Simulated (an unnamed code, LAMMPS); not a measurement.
# Elastic response of a frame of amorphous polyethylene with carbon dioxide (capped chains of 6 units) from 480 K (106 atoms): runs compared

How stiff is a frame of amorphous polyethylene with carbon dioxide (capped chains of 6 units) from 480 K (106 atoms), and how do its levels respond to strain?

Computed with the unnamed code: Kohn-Sham DFT, PBE+D3(BJ), PAW (set soft_2), plane waves.

### Step 1. The cell as built

The cell holds 106 atoms: 34 C, 60 H and 12 O. Its edges and angles: a = 11.024 Å, b = 11.024 Å, c = 11.024 Å, α = 90.0°, β = 90.0°, γ = 90.0°. 2 polyethylene chains of 6 units with methyl end groups, 6 carbon dioxide placed at random, at 0.819 g/cm³; overlaps pushed apart, then 20 ps at 800 K with MMFF94 bonds, angles, torsions, charges and radii (Halgren, J. Comput. Chem. 17, 490 (1996)) in harmonic and 12-6 forms. Snapshot after 30 ps at 480 K and fixed volume.

Limits known from the start: The network of contacts between molecules at the start is that of the classical potential that made the cell, and needn't be the one that DFT or experiment would give. Only the Γ point is sampled.

### Step 2. The reference run

The reference is a single point at the end of the relaxation.

Every strained cell starts from the geometry of this run, and its atoms are relaxed with the cell held.

Its input, with most atom lines left out:

```yaml
crystal:
  lattice:
    - [9.95392, -0.72928, 0.4249]
    - [-0.72928, 10.52323, 0.36217]
    - [0.4249, 0.36217, 10.54839]
  atoms:
    - { symbol: C, position: [0.58736, 0.87029, 0.85051] }
    - { symbol: C, position: [0.68645, 0.94271, 0.93265] }
    - { symbol: C, position: [0.82345, 0.9967, 0.85976] }
    - { symbol: C, position: [0.93308, 0.04701, 0.94477] }
    - { symbol: C, position: [0.90162, 0.16029, 0.01925] }
    - { symbol: C, position: [0.00782, 0.20365, 0.11034] }
    - { symbol: C, position: [0.02054, 0.10132, 0.21623] }
    [... atom lines 8 to 106 left out ...]
kpoints:
  mp_grid: { grid: [1, 1, 1] }
hamiltonian:
  xc: pbe
  dispersion: d3bj
scf:
  occupations: { method: fixed }
output:
  forces: true
  stress: true
  populations: true
  dos:
    method: { smearing: { sigma: 0.08 } }
    de: 0.1
    projected: { site_lists: { C: [C], H: [H], O: [O] } }
  eigenvalues: true
  write_density: true
  write_potential: true
  volumetric_format: npy
  elf: true
```

| Quantity | Value |
| --- | --- |
| free energy per atom | -153.8558 eV/atom |
| r.m.s. force component | 0.00548 eV/Å |
| pressure | -0.01558 GPa |

Filled and empty levels are parted by 5.68 eV (at Γ alone); a semilocal functional tends to put such gaps too low. In a disordered cell it changes from sample to sample, and tail or defect levels can set it.

### Step 3. The runs

Each row is one run, on 4 threads of Arm Neoverse V1, shared host. The free energy is the program's total, comparable only between runs with the same functional, potentials and atoms.

| run | atoms | outcome | ionic steps, all passes | free energy (eV) | time | host memory (GiB) |
| --- | --- | --- | --- | --- | --- | --- |
| Single point at the start | 106 | converged | - | -16282.126 | 8.4 s | 1.2 |
| Cell and atoms relaxed | 106 | converged | 104 | -16308.719 | 10 min | 1.2 |
| Single point at the relaxed geometry | 106 | converged | - | -16308.719 | 11 s | 1.1 |
| Volume -3 % | 106 | converged | 7 | -16308.701 | 54 s | 1.1 |
| Volume +3 % | 106 | converged | 5 | -16308.708 | 42 s | 1.1 |
| Volume -6 % | 106 | converged | 7 | -16308.663 | 56 s | 1.1 |
| Volume +6 % | 106 | converged | 5 | -16308.662 | 44 s | 1.1 |
| Volume -10 % | 106 | converged | 14 | -16308.540 | 100 s | 1.1 |
| Stretched by 1 % along x | 106 | converged | 3 | -16308.718 | 25 s | 1.1 |
| Compressed by 1 % along x | 106 | converged | 4 | -16308.719 | 32 s | 1.1 |
| Sheared by 2 % in xy | 106 | converged | 4 | -16308.714 | 32 s | 1.1 |

In some runs the program notes that the exchange-correlation potential is rough where the density is thin and the SCF threshold is loose for the stress.

### Step 4. Pressure against volume

Atoms are relaxed at each volume, in the scaled cell.

| volume change (%) | volume (Å³/atom) | energy change (meV/atom) | pressure (GPa) | largest move on relaxing (Å) | bonds | gap (eV) |
| --- | --- | --- | --- | --- | --- | --- |
| -10 | 9.305 | 1.69 | 0.56 | 0.64 | 98 | 5.74 |
| -6 | 9.718 | 0.53 | 0.32 | 0.24 | 98 | 5.74 |
| -3 | 10.028 | 0.16 | 0.15 | 0.11 | 98 | 5.71 |
| +0 | 10.338 | 0.00 | -0.02 | - | 98 | 5.68 |
| +3 | 10.649 | 0.10 | -0.12 | 0.07 | 98 | 5.64 |
| +6 | 10.959 | 0.53 | -0.20 | 0.13 | 98 | 5.61 |

### Step 5. Uniaxial strain and shear

Stress (GPa, compression positive) less that of the relaxed cell, atoms relaxed:

| strain | xx | yy | zz | xy | energy change (meV/atom) |
| --- | --- | --- | --- | --- | --- |
| stretched by 1 % along x | -0.033 | 0.001 | -0.016 | -0.018 | 0.01 |
| compressed by 1 % along x | 0.021 | 0.021 | 0.009 | 0.003 | 0.00 |
| sheared by 2 % in xy | 0.002 | 0.009 | -0.006 | -0.040 | 0.04 |

### Step 6. Findings

The bulk modulus, from the slope of pressure against ln V over the three points nearest the relaxed volume, is 4.39 GPa; between neighbouring points the slope runs 5.7, 5.3, 5.4, 3.4 and 2.9 GPa from the smallest volume up, without a steady fall, so no pressure derivative is given. At -10 % some atom moved by over 0.5 Å on relaxing, so that point may sit in another local minimum. The gap goes from 5.74 eV at the smallest volume to 5.61 eV at the largest, -0.8 eV per unit of ln V by a straight line, on the run's k-points. Stretch and compression disagree (xx stress changes of -0.03 and 0.02 GPa), so C11 is only a mean of unlike responses. In the Cartesian axes of the cell, finite differences give C11 = 2.70, C12 = 0.996, C13 = 1.23 and C66 = 1.98 GPa (the shear of 2 % is the engineering strain, εxy = 0.01).

**Limits.** Strains are finite and relaxations stop at the force tolerance of the input, which can leave moduli too stiff; they are those of a static cell at zero temperature. Volumes are changed with the cell's shape held, so in an anisotropic solid the modulus lies over the one under free hydrostatic load. The program notes that the SCF threshold of the relaxations is loose for the stress.

The DFT runs together took 17 min of wall time.

[Logs are printed without paths, hosts, clocks, repeated set-up lines and the standing remarks that a program may print on its own settings, such as how far it seeks lower states.]

[Hosts, paths, dates, database ids (printed as entryN), source tags and the programs' standing remarks are cut or masked in the printed files.]

[The MMFF94 radii named for the starting cell were scaled by 0.96; in molecules described by MMFF94, hydrogen bound to N, O or S took a small fixed 12-6 site in their place.]
